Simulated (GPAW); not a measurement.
Planning a run of GPAW 26.7.0 on MgSe (Fm-3m). The input:

```python
import json
import numpy as np
from gpaw.mpi import world
from gpaw.response.g0w0 import G0W0

gw = G0W0('full.gpw',
    filename='gw',
    kpts=[0, 5],
    bands=(6, 10),
    ecut=125,
    nbands=128,
    integrate_gamma='WS',
    ppa=True)
gw.calculate()
res = {mode: {k: v for k, v in r.items() if k != 'sigma_eskwn'}
       for mode, r in gw.all_results.items()}

if world.rank == 0:
    with open('result.json', 'w') as f:
        json.dump(res, f, default=lambda x: x.tolist())
```

The database entry behind the starting cell differs from later determinations by our own check (0.1 to 0.3 % short, probably kX units), so it need not match the best structure at ambient conditions.

```sh
mpirun -n 4 gpaw python run.py
```

The stored states that it reads are on a 4×4×4 mesh. It takes space group Fm-3m (No. 225, cubic). Conventional cell: a = 5.451 Å, b = 5.451 Å, c = 5.451 Å, α = 90.00°, β = 90.00°, γ = 90.00°. Mg has 6 Se at 2.73 Å nearest. Nearest to Se lie 6 Mg at 2.73 Å. Farther neighbours and most contacts between anions are not listed.

Question: How long will it take on 4 MPI ranks of Arm Neoverse V2, shared host, and how much memory?

It took 16 s; on shared hardware allow 8.2 s to 33 s. Peak host memory was 1.0 GiB.

The screening grows as filled bands × empty bands × pairs of k points, times the square of the screening basis for the matrix.

[Paths, hosts, dates, memory and timing lines, banners, echoed tables and standing remarks are left out of the program output.]

[Logs are printed without paths, hosts, clocks, repeated set-up lines and the standing remarks that a program may print on its own settings, such as how far it seeks lower states.]

[Runs of the session that timed out or met a known fault of the program may be left out.]

[Hosts, paths, dates, database ids (printed as entryN), source tags and the programs' standing remarks are cut or masked in the printed files.]
